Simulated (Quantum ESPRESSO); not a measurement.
# Bands by layer and vacuum level of the (110) face of bcc Ta (6-atom slab), part 2 of 5

How far below the vacuum do the levels of the (110) face of bcc Ta (6-atom slab) lie, and where along the normal do they sit? Spin–orbit coupling is left out of the bands unless a step names it.

Quantum ESPRESSO 7.5; DFT, PBEsol, plane waves, ultrasoft GBRV pseudopotentials, scalar-relativistic.

So far. Step 2 (The crystal that the slab is cut from): The run ends at a pressure of -4.35 GPa.

**3. Relaxing the atoms**

System of this step: Ta. The cell holds 6 atoms: 6 Ta. Its edges and angles: a = 2.860 Å, b = 4.671 Å, c = 24.676 Å, α = 90.0°, β = 90.0°, γ = 144.7°. It derives from Ta. How the cell was made: stoichiometric; both faces alike. Regions: L1, 1 atom (1 Ta); L2, 1 atom (1 Ta); L3, 1 atom (1 Ta); mid, 1 atom (1 Ta); rest, 2 atoms (2 Ta). Vacuum lies along c.

Levels and vacuum steps follow bond lengths, so the atoms are relaxed first. 2 atoms are held to stand for the bulk.

The input, relax.in:

```
&control
  calculation = 'relax'
  prefix = 'pes'
  outdir = './tmp'
  pseudo_dir = './pp'
  tprnfor = .true.
  nstep = 45
  forc_conv_thr = 0.00117
/
&system
  ibrav = 0
  nat = 6
  ntyp = 1
  ecutwfc = 40.0
  ecutrho = 200.0
  occupations = 'smearing'
  nbnd = 47
  smearing = 'fd'
  degauss = 0.00367
/
&electrons
  conv_thr = 3.6e-08
  mixing_beta = 0.3
  electron_maxstep = 120
  mixing_mode = 'local-TF'
/
&ions
/
ATOMIC_SPECIES
Ta 180.9479 ta_pbesol_v1.uspp.F.UPF
CELL_PARAMETERS angstrom
 2.860100857 0.000000000 0.000000000
 -3.813467810 2.696528948 0.000000000
 0.000000000 0.000000000 24.676312856
ATOMIC_POSITIONS crystal
Ta 1.000000000 1.000000000 0.736589496
Ta 1.000000000 0.500000000 0.641953698
Ta 1.000000000 1.000000000 0.547317899 0 0 0
Ta 1.000000000 0.500000000 0.452682101 0 0 0
Ta 1.000000000 1.000000000 0.358046302
Ta 1.000000000 0.500000000 0.263410504
K_POINTS automatic
18 18 1 0 0 0
```

Command:

```console
> OMP_NUM_THREADS=1 mpirun -n 4 pw.x -nk 4 -in relax.in > relax.out
```

Log:

```text
[banner, memory and clock lines left out]
Program PWSCF v.7.5 starts

          URL

     Message from routine setup:
     using ibrav=0 with symmetry is DISCOURAGED, use correct ibrav instead

     G-vector sticks info

     bravais-lattice index     =            0
     lattice parameter (alat)  =       5.4048  a.u.
     unit-cell volume          =    1284.2906 (a.u.)^3
     number of atoms/cell      =            6
     number of atomic types    =            1
     number of electrons       =        78.00
     number of Kohn-Sham states=           47
     kinetic-energy cutoff     =      40.0000  Ry
     charge density cutoff     =     200.0000  Ry
     scf convergence threshold =      3.6E-08
     mixing beta               =       0.3000
     number of iterations used =            8  local-TF  mixing
     energy convergence thresh.=      1.0E-04
     force convergence thresh. =      1.2E-03
     Exchange-correlation= SLA  PW   PSX  PSC
                           (   1   4  10   8   0   0   0)
     nstep                     =           45

     celldm(1)=   5.404807  celldm(2)=   0.000000  celldm(3)=   0.000000
     celldm(4)=   0.000000  celldm(5)=   0.000000  celldm(6)=   0.000000

     crystal axes: (cart. coord. in units of alat)
               a(1) = (   1.000000   0.000000   0.000000 )
               a(2) = (  -1.333333   0.942809   0.000000 )
               a(3) = (   0.000000   0.000000   8.627777 )

     reciprocal axes: (cart. coord. in units 2 pi/alat)
               b(1) = (  1.000000  1.414214 -0.000000 )
               b(2) = (  0.000000  1.060660  0.000000 )
               b(3) = (  0.000000 -0.000000  0.115905 )

     PseudoPot. # 1 for Ta read from file:
     ./pp/ta_pbesol_v1.uspp.F.UPF
     Pseudo is Ultrasoft + core correction, Zval = 13.0
     Generated by new atomic code, or converted to UPF format
     Using radial grid of  921 points,  7 beta functions with:
                l(1) =   0
                l(2) =   0
                l(3) =   1
                l(4) =   1
                l(5) =   2
                l(6) =   2
                l(7) =   3
     Q(r) pseudized with  6 coefficients,  rinner =    1.300   1.300   1.300
                                                       1.300   1.300   1.300
                                                       1.300

     atomic species   valence    mass     pseudopotential
     Ta               13.00   180.94790     Ta( 1.00)

      4 Sym. Ops., with inversion, found ( 2 have fractional translation)

   Cartesian axes

     site n.     atom                  positions (alat units)
         1        Ta     tau(   1) = (  -0.3333333   0.9428090   6.3551300  )
         2        Ta     tau(   2) = (   0.3333333   0.4714045   5.5386335  )
[...]
Energy error            =      1.6E-03 Ry
     Gradient error          =      1.4E-02 Ry/Bohr

     number of scf cycles    =   4
     number of bfgs steps    =   3

     energy             old  =    -850.3166543554 Ry
     energy             new  =    -850.3182958550 Ry

     CASE: energy            _new < energy            _old

     new trust radius        =       0.0660438448 bohr
     new conv_thr            =       0.0000000042 Ry

ATOMIC_POSITIONS (crystal)
[...]
XML data file
     NEW-OLD atomic charge density approx. for the potential

[...]
per-process dynamical memory:   232.3 Mb

     Self-consistent Calculation

[...]
End of self-consistent calculation

     Number of k-points >= 100: set verbosity='high' to print the bands.

     the Fermi energy is     8.5895 ev

!    total energy              =    -850.31932653 Ry
[...]
smearing contrib. (-TS)   =      -0.00485638 Ry
     internal energy E=F+TS    =    -850.31447015 Ry

     The total energy is F=E-TS. E is the sum of the following terms:
     one-electron contribution =   -4297.74847633 Ry
     hartree contribution      =    2159.00755037 Ry
     xc contribution           =    -251.91194618 Ry
     ewald contribution        =    1540.33840199 Ry

     convergence has been achieved in  11 iterations

[...]
Forces acting on atoms (cartesian axes, Ry/au):

[...]
atom    5 type  1   force =     0.00000000    0.00000000    0.00953526
     atom    6 type  1   force =     0.00000000    0.00000000    0.00404304

     Total force =     0.014647     Total SCF correction =     0.000367
     Energy error            =      1.0E-03 Ry
     Gradient error          =      9.5E-03 Ry/Bohr

     number of scf cycles    =   5
     number of bfgs steps    =   4

     energy             old  =    -850.3182958550 Ry
     energy             new  =    -850.3193265251 Ry

     CASE: energy            _new < energy            _old

     new trust radius        =       0.0167871999 bohr
     new conv_thr            =       0.0000000029 Ry

ATOMIC_POSITIONS (crystal)
[...]
Ta               1.0000000000        1.0000000000        0.5473178990    0   0   0
Ta               1.0000000000        0.5000000000        0.4526821010    0   0   0
Ta               1.0000000000        1.0000000000        0.3567569862
Ta               1.0000000000        0.5000000000        0.2673326935

     XML data file
     NEW-OLD atomic charge density approx. for the potential

[...]
per-process dynamical memory:   232.3 Mb

     Self-consistent Calculation

[...]
negative rho (up, down):  5.817E-01 0.000E+00

     total energy              =    -850.31955900 Ry
     estimated scf accuracy    <       0.00000003 Ry

     iteration #  7     ecut=    40.00 Ry     beta= 0.30
     Davidson diagonalization with overlap
     c_bands:  1 eigenvalues not converged
     ethr =  3.54E-11,  avg # of iterations =  4.9

     negative rho (up, down):  5.817E-01 0.000E+00

     total energy              =    -850.31955901 Ry
     estimated scf accuracy    <       0.00000003 Ry

     iteration #  8     ecut=    40.00 Ry     beta= 0.30
     Davidson diagonalization with overlap
     ethr =  3.54E-11,  avg # of iterations =  1.4
```

The job ended after 26 min (4 MPI ranks of Arm Neoverse V2, shared host).

The run was cut off at the time limit before the relaxation met all its tests.

**4. Self-consistent run**

The self-consistent run comes first.

The input, scf.in:

```
&control
  calculation = 'scf'
  prefix = 'pes'
  outdir = './tmp'
  pseudo_dir = './pp'
  tprnfor = .true.
/
&system
  ibrav = 0
  nat = 6
  ntyp = 1
  ecutwfc = 40.0
  ecutrho = 200.0
  occupations = 'smearing'
  nbnd = 47
  smearing = 'fd'
  degauss = 0.00367
/
&electrons
  conv_thr = 3.6e-08
  mixing_beta = 0.3
  electron_maxstep = 120
  mixing_mode = 'local-TF'
/
ATOMIC_SPECIES
Ta 180.9479 ta_pbesol_v1.uspp.F.UPF
CELL_PARAMETERS angstrom
 2.860100680 0.000000000 0.000000000
 -3.813466620 2.696528660 0.000000000
 0.000000000 0.000000000 24.676310860
ATOMIC_POSITIONS crystal
Ta 1.000000000 1.000000000 0.733027300
Ta 1.000000000 0.500000000 0.643373880
Ta 1.000000000 1.000000000 0.547317900
Ta 1.000000000 0.500000000 0.452682100
Ta 1.000000000 1.000000000 0.356626120
Ta 1.000000000 0.500000000 0.266972700
K_POINTS automatic
22 22 1 0 0 0
```

Command:

```console
> OMP_NUM_THREADS=1 mpirun -n 4 pw.x -nk 4 -in scf.in > scf.out
```

Log:

```text
[banner, memory and clock lines left out]
Program PWSCF v.7.5 starts

          URL

     Message from routine setup:
     using ibrav=0 with symmetry is DISCOURAGED, use correct ibrav instead

     G-vector sticks info

     bravais-lattice index     =            0
     lattice parameter (alat)  =       5.4048  a.u.
     unit-cell volume          =    1284.2903 (a.u.)^3
     number of atoms/cell      =            6
     number of atomic types    =            1
     number of electrons       =        78.00
     number of Kohn-Sham states=           47
     kinetic-energy cutoff     =      40.0000  Ry
     charge density cutoff     =     200.0000  Ry
     scf convergence threshold =      3.6E-08
     mixing beta               =       0.3000
     number of iterations used =            8  local-TF  mixing
     Exchange-correlation= SLA  PW   PSX  PSC
                           (   1   4  10   8   0   0   0)

     celldm(1)=   5.404807  celldm(2)=   0.000000  celldm(3)=   0.000000
     celldm(4)=   0.000000  celldm(5)=   0.000000  celldm(6)=   0.000000

     crystal axes: (cart. coord. in units of alat)
               a(1) = (   1.000000   0.000000   0.000000 )
               a(2) = (  -1.333333   0.942809   0.000000 )
               a(3) = (   0.000000   0.000000   8.627777 )

     reciprocal axes: (cart. coord. in units 2 pi/alat)
               b(1) = (  1.000000  1.414213 -0.000000 )
               b(2) = (  0.000000  1.060660  0.000000 )
               b(3) = (  0.000000 -0.000000  0.115905 )

     PseudoPot. # 1 for Ta read from file:
     ./pp/ta_pbesol_v1.uspp.F.UPF
     Pseudo is Ultrasoft + core correction, Zval = 13.0
     Generated by new atomic code, or converted to UPF format
     Using radial grid of  921 points,  7 beta functions with:
                l(1) =   0
                l(2) =   0
                l(3) =   1
                l(4) =   1
                l(5) =   2
                l(6) =   2
                l(7) =   3
     Q(r) pseudized with  6 coefficients,  rinner =    1.300   1.300   1.300
                                                       1.300   1.300   1.300
                                                       1.300

     atomic species   valence    mass     pseudopotential
     Ta               13.00   180.94790     Ta( 1.00)

      4 Sym. Ops., with inversion, found ( 2 have fractional translation)

   Cartesian axes

     site n.     atom                  positions (alat units)
         1        Ta     tau(   1) = (  -0.3333330   0.9428090   6.3243961  )
         2        Ta     tau(   2) = (   0.3333335   0.4714045   5.5508864  )
         3        Ta     tau(   3) = (  -0.3333330   0.9428090   4.7221368  )
         4        Ta     tau(   4) = (   0.3333335   0.4714045   3.9056402  )
         5        Ta     tau(   5) = (  -0.3333330   0.9428090   3.0768906  )
         6        Ta     tau(   6) = (   0.3333335   0.4714045   2.3033809  )

     number of k points=   244  Fermi-Dirac smearing, width (Ry)=  0.0037

     Number of k-points >= 100: set verbosity='high' to print them.

     Dense  grid:    61241 G-vectors     FFT dimensions: (  25,  40, 216)

     Smooth grid:    43831 G-vectors     FFT dimensions: (  24,  36, 192)

     Initial potential from superposition of free atoms

     starting charge      77.9939, renormalised to      78.0000

     negative rho (up, down):  5.575E-01 0.000E+00
     Starting wfcs are   78 randomized atomic wfcs

     per-process dynamical memory:   305.2 Mb

     Self-consistent Calculation

     iteration #  1     ecut=    40.00 Ry     beta= 0.30
     Davidson diagonalization with overlap
     ethr =  1.00E-02,  avg # of iterations =  2.0

     negative rho (up, down):  5.609E-01 0.000E+00

     total energy              =    -850.40927007 Ry
     estimated scf accuracy    <       6.69843620 Ry

     iteration #  2     ecut=    40.00 Ry     beta= 0.30
     Davidson diagonalization with overlap
     ethr =  8.59E-03,  avg # of iterations =  1.0

     negative rho (up, down):  5.672E-01 0.000E+00

     total energy              =    -850.27838450 Ry
     estimated scf accuracy    <       2.39201387 Ry

     iteration #  3     ecut=    40.00 Ry     beta= 0.30
     Davidson diagonalization with overlap
     ethr =  3.07E-03,  avg # of iterations =  1.1

     negative rho (up, down):  5.709E-01 0.000E+00

     total energy              =    -850.31751490 Ry
     estimated scf accuracy    <       0.18794770 Ry

     iteration #  4     ecut=    40.00 Ry     beta= 0.30
     Davidson diagonalization with overlap
     ethr =  2.41E-04,  avg # of iterations =  2.5

     negative rho (up, down):  5.753E-01 0.000E+00

     total energy              =    -850.31447538 Ry
     estimated scf accuracy    <       0.47420632 Ry

     iteration #  5     ecut=    40.00 Ry     beta= 0.30
     Davidson diagonalization with overlap
     ethr =  2.41E-04,  avg # of iterations =  2.1

     negative rho (up, down):  5.766E-01 0.000E+00

     total energy              =    -850.32344798 Ry
     estimated scf accuracy    <       0.04475149 Ry

     iteration #  6     ecut=    40.00 Ry     beta= 0.30
     Davidson diagonalization with overlap
     ethr =  5.74E-05,  avg # of iterations =  5.0

     negative rho (up, down):  5.777E-01 0.000E+00

     total energy              =    -850.32450478 Ry
     estimated scf accuracy    <       0.04634615 Ry

     iteration #  7     ecut=    40.00 Ry     beta= 0.30
     Davidson diagonalization with overlap
     ethr =  5.74E-05,  avg # of iterations =  1.0

     negative rho (up, down):  5.783E-01 0.000E+00

     total energy              =    -850.32315273 Ry
     estimated scf accuracy    <       0.07215591 Ry

     iteration #  8     ecut=    40.00 Ry     beta= 0.30
     Davidson diagonalization with overlap
     ethr =  5.74E-05,  avg # of iterations =  1.2

     negative rho (up, down):  5.809E-01 0.000E+00

     total energy              =    -850.31833803 Ry
     estimated scf accuracy    <       0.06715587 Ry

     iteration #  9     ecut=    40.00 Ry     beta= 0.30
     Davidson diagonalization with overlap
     ethr =  5.74E-05,  avg # of iterations =  1.9

     negative rho (up, down):  5.787E-01 0.000E+00

     total energy              =    -850.31826772 Ry
     estimated scf accuracy    <       0.00422765 Ry

     iteration # 10     ecut=    40.00 Ry     beta= 0.30
     Davidson diagonalization with overlap
     c_bands:  1 eigenvalues not converged
     c_bands:  1 eigenvalues not converged
     ethr =  5.42E-06,  avg # of iterations =  9.9

     negative rho (up, down):  5.795E-01 0.000E+00

     total energy              =    -850.31924895 Ry
     estimated scf accuracy    <       0.00693449 Ry

     iteration # 11     ecut=    40.00 Ry     beta= 0.30
     Davidson diagonalization with overlap
     ethr =  5.42E-06,  avg # of iterations =  1.1

     negative rho (up, down):  5.794E-01 0.000E+00

     total energy              =    -850.31912040 Ry
     estimated scf accuracy    <       0.00190422 Ry

     iteration # 12     ecut=    40.00 Ry     beta= 0.30
     Davidson diagonalization with overlap
     ethr =  2.44E-06,  avg # of iterations =  2.1

     negative rho (up, down):  5.798E-01 0.000E+00

     total energy              =    -850.31931326 Ry
     estimated scf accuracy    <       0.00003859 Ry

     iteration # 13     ecut=    40.00 Ry     beta= 0.30
     Davidson diagonalization with overlap
     c_bands:  1 eigenvalues not converged
     ethr =  4.95E-08,  avg # of iterations =  4.8

     negative rho (up, down):  5.796E-01 0.000E+00

     total energy              =    -850.31932241 Ry
     estimated scf accuracy    <       0.00005305 Ry

     iteration # 14     ecut=    40.00 Ry     beta= 0.30
     Davidson diagonalization with overlap
     ethr =  4.95E-08,  avg # of iterations =  1.5

     negative rho (up, down):  5.798E-01 0.000E+00

     total energy              =    -850.31932331 Ry
     estimated scf accuracy    <       0.00000888 Ry

     iteration # 15     ecut=    40.00 Ry     beta= 0.30
     Davidson diagonalization with overlap
     ethr =  1.14E-08,  avg # of iterations =  2.2

     negative rho (up, down):  5.798E-01 0.000E+00

     total energy              =    -850.31932438 Ry
     estimated scf accuracy    <       0.00000044 Ry

     iteration # 16     ecut=    40.00 Ry     beta= 0.30
     Davidson diagonalization with overlap
     ethr =  5.70E-10,  avg # of iterations =  4.0

     negative rho (up, down):  5.798E-01 0.000E+00

     End of self-consistent calculation

     Number of k-points >= 100: set verbosity='high' to print the bands.

     the Fermi energy is     8.5869 ev

!    total energy              =    -850.31932443 Ry
     estimated scf accuracy    <       0.00000003 Ry
     smearing contrib. (-TS)   =      -0.00481223 Ry
     internal energy E=F+TS    =    -850.31451220 Ry

     The total energy is F=E-TS. E is the sum of the following terms:
     one-electron contribution =   -4297.75160232 Ry
     hartree contribution      =    2159.00979759 Ry
     xc contribution           =    -251.91129223 Ry
     ewald contribution        =    1540.33858475 Ry

     convergence has been achieved in  16 iterations

     negative rho (up, down):  5.798E-01 0.000E+00

     Forces acting on atoms (cartesian axes, Ry/au):

     atom    1 type  1   force =     0.00000000    0.00000000   -0.00454008
     atom    2 type  1   force =     0.00000000    0.00000000   -0.00914880
     atom    3 type  1   force =     0.00000000    0.00000000    0.00343556
     atom    4 type  1   force =     0.00000000    0.00000000   -0.00343556
     atom    5 type  1   force =     0.00000000    0.00000000    0.00914880
     atom    6 type  1   force =     0.00000000    0.00000000    0.00454008

     Total force =     0.015239     Total SCF correction =     0.000656

     XML data file, charge density, pseudopotentials, collected wavefunctions

                                        0.00s GPU  (    3869 calls)
```

It took 8.8 min on 4 MPI ranks.

This step gave:

```
free energy  : -11569.1838 eV
Fermi energy : 8.587 eV
```

**5. Planar potential and vacuum level**

pp.x writes the bare plus Hartree potential and average.x takes its planar mean, whose flat part in the vacuum is the vacuum level.

The input, pp.in:

```
&inputpp
  prefix = 'pes'
  outdir = './tmp'
  filplot = 'v.dat'
  plot_num = 11
/
```

The input, average.in:

```
1
v.dat
1.0
400
3
3.779
```

Command:

```console
> OMP_NUM_THREADS=1 pp.x -in pp.in > pp.out
> OMP_NUM_THREADS=1 average.x < average.in > average.out
```

Log:

```text
[banner, memory and clock lines left out]
Program POST-PROC v.7.5 starts

          URL

     ./tmp/pes.save/

     IMPORTANT: XC functional enforced from input :
     Exchange-correlation= PBESOL
                           (   1   4  10   8   0   0   0)
     Any further DFT definition will be discarded
     Please, verify this is what you really want

     G-vector sticks info

     negative rho (up, down):  5.798E-01 0.000E+00

     Calling punch_plot, plot_num =  11
     Writing data to file  v.dat
     Message from routine chdens:
     namelist plot not found or invalid, exiting
```

The job ended after 2 s (1 MPI rank).

This step gave:

```
work function, upper face : 4.800 eV
work function, lower face : 4.800 eV
```

The planar mean, electrostatic potential oscillates, so the rows of the table below give means over windows of 2.31 Å about each position, cut where the curve ends. Its maxima inside the range that stand out by 2 % of the span (Å: eV): 7.7: -2.30, 10.0: -0.943, 12.3: -1.20, 14.7: -0.943, 17.0: -2.30. Its minima: 6.4: -7.92, 8.9: -7.64, 11.1: -7.54, 13.6: -7.54, 15.8: -7.64, 18.3: -7.92.

From the Fermi level. The planar mean, electrostatic potential by z; means over each step:

```csv
z (Å),"planar mean, electrostatic potential (eV)"
1.16,4.80
3.46,4.67
5.77,-2.96
8.08,-5.80
10.39,-5.08
12.70,-5.21
15.01,-5.10
17.32,-5.88
19.63,0.929
21.94,4.78
24.25,4.80
```

[end of part 2 of 5]

[Logs are printed without paths, hosts, clocks, repeated set-up lines and the standing remarks that a program may print on its own settings, such as how far it seeks lower states.]

[Hosts, paths, dates, database ids (printed as entryN), source tags and the programs' standing remarks are cut or masked in the printed files.]

[Maps of the electrostatic potential energy from the unnamed code leave out the sawtooth potential of an applied field or a dipole correction, so their vacuum need not be flat; work functions include it.]
